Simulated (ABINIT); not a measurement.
# Cs2LiGaF6 (P-3m1): one start, several treatments of the self-energy, part 2 of 2

How much does the gap of Cs2LiGaF6 (P-3m1) depend on the approximation to the self-energy?

ABINIT 10.8.3; LDA and many-body steps on it, plane waves. Known limits of the many-body steps: not at the basis limit; no spin-orbit coupling; coarse k mesh.

So far. Step 5 (G0W0, Engel-Farid plasmon pole): Against G0W0 in ABINIT (3×3×2 mesh, 151 bands, screening to 141.5 eV, Godby-Needs plasmon pole), the gap moves by +0.009 eV. Step 6 (G0W0, von der Linden-Horsch plasmon pole): Against G0W0 in ABINIT (3×3×2 mesh, 151 bands, screening to 141.5 eV, Godby-Needs plasmon pole), the gap moves by +0.283 eV.

### 7. One-shot Hartree-Fock

This step: one-shot Hartree-Fock on LDA, plane waves, norm-conserving pseudopotentials.

File run.abi:

```
acell 3*1.0 Angstrom
rprim 
  6.248999999972 0.000000000007 0.000000000000
  -3.124499999992 5.411792748221 0.000000000000
  0.000000000000 0.000000000000 5.086000000000
ntypat 4
znucl 55 3 31 9
natom 10
typat 1 1 2 3 4 4 4 4 4 4
xred 
  0.333333333333 0.666666666667 0.269900000000
  0.666666666667 0.333333333333 0.730100000000
  0.000000000000 0.000000000000 0.500000000000
  0.000000000000 0.000000000000 0.000000000000
  0.139000000000 0.278000000000 0.761800000000
  0.722000000000 0.861000000000 0.761800000000
  0.139000000000 0.861000000000 0.761800000000
  0.278000000000 0.139000000000 0.238200000000
  0.861000000000 0.722000000000 0.238200000000
  0.861000000000 0.139000000000 0.238200000000
pp_dirpath "pseudos"
pseudos "Cs.upf, Li.upf, Ga.upf, F.upf"
ecut 45
ngkpt 3 3 2
nshiftk 1
shiftk 0 0 0
kptopt 1
chksymbreak 0
istwfk *1
occopt 1
irdwfk 1
optdriver 4
nband 46
gwcalctyp 5
ecutsigx 45
symsigma 1
nkptgw 1
kptgw 
  0.0000000000 0.0000000000 0.0000000000
bdgw 
  40 44
ixc_sigma 40
fftgw 31
indata_prefix "in"
outdata_prefix "out"
tmpdata_prefix "tmp"
```

Run with:

```
OMP_NUM_THREADS=1 mpirun -n 4 abinit run.abi > log
```

Numbers of over 12 decimals in the logs are rounded to 6 here.

What it wrote:

```text
.Version 10.8.3 of ABINIT. v10.8.2 released Aug 2026.

 Symmetries : space group P-3 m 1 (#164); Bravais hP (primitive hexag.)
[... echo of the input left out ...]
== DATASET  1 ==================================================================
-   mpi_nproc: 4, omp_nthreads: 1 (-1 if OMP is not activated)

--- !DatasetInfo
iteration_state: {dtset: 1, }
dimensions: {natom: 10, nkpt: 6, mband: 46, nsppol: 1, nspinor: 1, nspden: 1, mpw: 16782, }
cutoff_energies: {ecut:  45.0, pawecutdg:  -1.0, }
[...]
42  -0.612 -22.365 -30.250   0.000   1.000   0.000 -30.250  -7.885  -8.497
       43   5.381 -12.794  -7.850   0.000   1.000   0.000  -7.850   4.944  10.325
       44   7.752  -8.880  -4.161   0.000   1.000   0.000  -4.161   4.719  12.470

== END DATASET(S) ==============================================================
================================================================================

 -outvars: echo values of variables after computation  --------
           etotal      0.0000000000E+00
            nband          46
             nkpt           6
          spgroup         164
 [... the other variables as echoed above ...]

 Calculation completed.
```

This step gave:

| Quantity | Value |
| --- | --- |
| quasiparticle gap on the points computed | 18.82 eV |
| starting gap on the mesh | 5.993 eV |
| k of the valence top | 0, 0, 0 |
| k of the conduction bottom | 0, 0, 0 |
| least direct quasiparticle gap on the computed points | 18.82 eV |

Against G0W0 in ABINIT (3×3×2 mesh, 151 bands, screening to 141.5 eV, Godby-Needs plasmon pole), the gap moves by +8.746 eV.

### 8. Screening, 3×3×2 mesh, 151 bands, screening to 141.5 eV

This step: RPA screening on LDA, plane waves, norm-conserving pseudopotentials.

run.abi, as its differences from that of step 7:

```diff
@@ -31,14 +31,14 @@
 irdwfk 1
-optdriver 4
-nband 46
-gwcalctyp 5
-ecutsigx 45
-symsigma 1
-nkptgw 1
-kptgw 
-  0.0000000000 0.0000000000 0.0000000000
-bdgw 
-  40 44
-ixc_sigma 40
-fftgw 31
+optdriver 3
+nband 151
+ecuteps 5.2
+inclvkb 2
+awtr 1
+symchi 1
+gwcalctyp 2
+nfreqre 16
+freqremax 40 eV
+nfreqim 8
+spmeth 1
+nomegasf 120
 indata_prefix "in"
```

What it wrote:

```text
.Version 10.8.3 of ABINIT. v10.8.2 released Aug 2026.

 Symmetries : space group P-3 m 1 (#164); Bravais hP (primitive hexag.)
[... echo of the input left out ...]
== DATASET  1 ==================================================================
-   mpi_nproc: 4, omp_nthreads: 1 (-1 if OMP is not activated)

--- !DatasetInfo
iteration_state: {dtset: 1, }
dimensions: {natom: 10, nkpt: 6, mband: 151, nsppol: 1, nspinor: 1, nspden: 1, mpw: 16782, }
cutoff_energies: {ecut:  45.0, pawecutdg:  -1.0, }
electrons: {nelect:   8.40000000E+01, charge:   0.00000000E+00, occopt:   1.00000000E+00, tsmear:   1.00000000E-02, }

 SCREENING: Calculation of the susceptibility and dielectric matrices

 Based on a program developped by R.W. Godby, V. Olevano, G. Onida, and L. Reining.
 Incorporated in ABINIT by V. Olevano, G.-M. Rignanese, and M. Torrent.
.Using double precision arithmetic ; gwpc =  8

[... cell and pseudopotentials left out ...]
--------------------------------------------------------------------------------

 ==== K-mesh for the wavefunctions ====
 Number of points in the irreducible wedge :     6
[... list of points left out ...]
 Together with 12 symmetry operations and time-reversal symmetry
 yields    18 points in the full Brillouin Zone.

 ==== Q-mesh for the screening function ====
 Number of points in the irreducible wedge :     6
[... list of points left out ...]
 Together with 12 symmetry operations and time-reversal symmetry
 yields    18 points in the full Brillouin Zone.

 setmesh: FFT mesh size selected  =    45x   45x   40
          total number of points  =        81000

 vcoul_init : cutoff-mode = AUXILIARY_FUNCTION
 q-points for optical limit:   1
     1)      0.000010    0.000020    0.000030

- screening: taking advantage of time-reversal symmetry
- Maximum band index for partially occupied states nbvw = 42
- Remaining bands to be divided among processors   nbcw = 109
- Number of bands treated by each node ~27

 Number of electrons calculated from density =   84.0000; Expected =   84.0000
 average of density, n =  0.072369
 r_s =    1.4886
 omega_plasma =   25.9497 [eV]

 calculating chi0 at frequencies [eV] :
  1    0.000000E+00    0.000000E+00
  2    2.666667E+00    0.000000E+00
  3    5.333333E+00    0.000000E+00
[...]
23    0.000000E+00    6.608946E+01
 24    0.000000E+00    9.305468E+01

--------------------------------------------------------------------------------
  q-point number  1        q = ( 0.000000, 0.000000, 0.000000) [r.l.u.]
--------------------------------------------------------------------------------
[... chi0 elements left out ...]
  [... further frequencies ...]

 No. of calculated frequencies >  15, stop printing
 For q-point:  0.000010 0.000020 0.000030
  dielectric constant =   2.1958
  dielectric constant without local fields =   2.4701

  Average fulfillment of the sum rule on Im[epsilon] for q-point    1 :     35.05  [%]
[... wings left out ...]
  q-point number  2        q = ( 0.333333, 0.000000, 0.000000) [r.l.u.]
--------------------------------------------------------------------------------
[... chi0 elements left out ...]
  [... further frequencies ...]

 No. of calculated frequencies >  15, stop printing
  Average fulfillment of the sum rule on Im[epsilon] for q-point    2 :     41.79  [%]

 [... 4 further q-points ...]
```

This step gave:

* ε∞ with local fields, on this mesh, along the program's q direction: 2.196
* the same without local fields: 2.470
* plasma frequency: 25.95 eV
* plane waves in the screening matrix: 645

### 9. G0W0, contour deformation

This step: G0W0 on LDA, plane waves, norm-conserving pseudopotentials.

run.abi, as its differences from that of step 8:

```diff
@@ -31,14 +31,15 @@
 irdwfk 1
-optdriver 3
+optdriver 4
 nband 151
+gwcalctyp 2
+ecutsigx 45
+symsigma 1
+nkptgw 1
+kptgw 
+  0.0000000000 0.0000000000 0.0000000000
+bdgw 
+  40 44
 ecuteps 5.2
-inclvkb 2
-awtr 1
-symchi 1
-gwcalctyp 2
-nfreqre 16
-freqremax 40 eV
-nfreqim 8
-spmeth 1
-nomegasf 120
+irdscr 1
+gwmem 01
 indata_prefix "in"
```

What it wrote:

```text
.Version 10.8.3 of ABINIT. v10.8.2 released Aug 2026.

 Symmetries : space group P-3 m 1 (#164); Bravais hP (primitive hexag.)
[... echo of the input left out ...]
== DATASET  1 ==================================================================
-   mpi_nproc: 4, omp_nthreads: 1 (-1 if OMP is not activated)

--- !DatasetInfo
iteration_state: {dtset: 1, }
dimensions: {natom: 10, nkpt: 6, mband: 151, nsppol: 1, nspinor: 1, nspden: 1, mpw: 16782, }
cutoff_energies: {ecut:  45.0, pawecutdg:  -1.0, }
[...]
41  -0.751 -22.267 -30.024   5.459   0.782  -0.279 -24.064  -1.797  -2.548
[...]
44   7.752  -8.880  -4.161  -2.571   0.880  -0.136  -6.990   1.889   9.641
       44   0.000   0.000   0.000  -0.000   0.000   0.000  -0.000  -0.000  -0.000

== END DATASET(S) ==============================================================
================================================================================

 -outvars: echo values of variables after computation  --------
           etotal      0.0000000000E+00
            nband         151
             nkpt           6
          spgroup         164
 [... the other variables as echoed above ...]

 Calculation completed.
```

This step gave:

| Quantity | Value |
| --- | --- |
| G0W0 gap on the points computed | 10.03 eV |
| starting gap on the mesh | 5.993 eV |
| k of the valence top | 0, 0, 0 |
| k of the conduction bottom | 0, 0, 0 |
| least direct G0W0 gap on the computed points | 10.03 eV |

Against G0W0 in ABINIT (3×3×2 mesh, 151 bands, screening to 141.5 eV, Godby-Needs plasmon pole), the gap moves by −0.045 eV.

### 10. The runs together

```
                                     run   mesh  bands  screening cutoff (eV)  DFT gap (eV)  gap on the mesh (eV)  direct (eV)  ε∞ used
          G0W0, Godby-Needs plasmon pole  3×3×2    151                  141.5         5.993                10.076       10.076     2.19
          G0W0, Engel-Farid plasmon pole  3×3×2    151                  141.5         5.993                10.085       10.085     2.19
G0W0, von der Linden-Horsch plasmon pole  3×3×2    151                  141.5         5.993                10.359       10.359     2.19
                   one-shot Hartree-Fock  3×3×2      -                      -         5.993                18.822       18.822        -
               G0W0, contour deformation  3×3×2    151                  141.5         5.993                10.031       10.031     2.20
```

### 11. Results

```
G0W0, Godby-Needs plasmon pole           : 10.076 eV
G0W0, Engel-Farid plasmon pole           : 10.085 eV
G0W0, von der Linden-Horsch plasmon pole : 10.359 eV
one-shot Hartree-Fock                    : 18.822 eV
G0W0, contour deformation                : 10.031 eV
known limits                             : not at the basis limit; no spin-orbit coupling; coarse k mesh
```

What this shows: G0W0, Engel-Farid plasmon pole: +0.009 eV against G0W0, Godby-Needs plasmon pole. G0W0, von der Linden-Horsch plasmon pole: +0.283 eV against G0W0, Godby-Needs plasmon pole. One-shot Hartree-Fock: +8.746 eV against G0W0, Godby-Needs plasmon pole. G0W0, contour deformation: −0.045 eV against G0W0, Godby-Needs plasmon pole. Bare exchange alone opens the gap to 18.82 eV; against G0W0, correlation takes back 8.75 eV. Bands and cutoff are finite, so the gap is not at the basis limit. The miss can reach some tenths of an eV and take either sign; the mesh is an error of its own. In the G0W0 runs levels were corrected at 1 k point alone, so a gap called «on the mesh» is the least over those, and an edge elsewhere would be missed. The 3×3×2 mesh is coarse for this cell, which bears on the long-range parts of exchange and screening. The many-body steps are scalar-relativistic: spin-orbit coupling is not in them.

[Paths, hosts, dates, memory and timing lines, banners, echoed tables and standing remarks are left out of the program output.]

[Logs are printed without paths, hosts, clocks, repeated set-up lines and the standing remarks that a program may print on its own settings, such as how far it seeks lower states.]

[Runs of the session that timed out or met a known fault of the program may be left out.]

[Hosts, paths, dates, database ids (printed as entryN), source tags and the programs' standing remarks are cut or masked in the printed files.]

[G0W0 gaps are taken among the corrected bands and points alone; a level outside them can change the order at an edge.]

[Where the unnamed code stands beside ABINIT at settings called matched, ABINIT's density can come from a denser mesh and the files from another edition; pairs whose starting gaps differed by over 0.03 eV were left out, so agreement reads better than it is.]
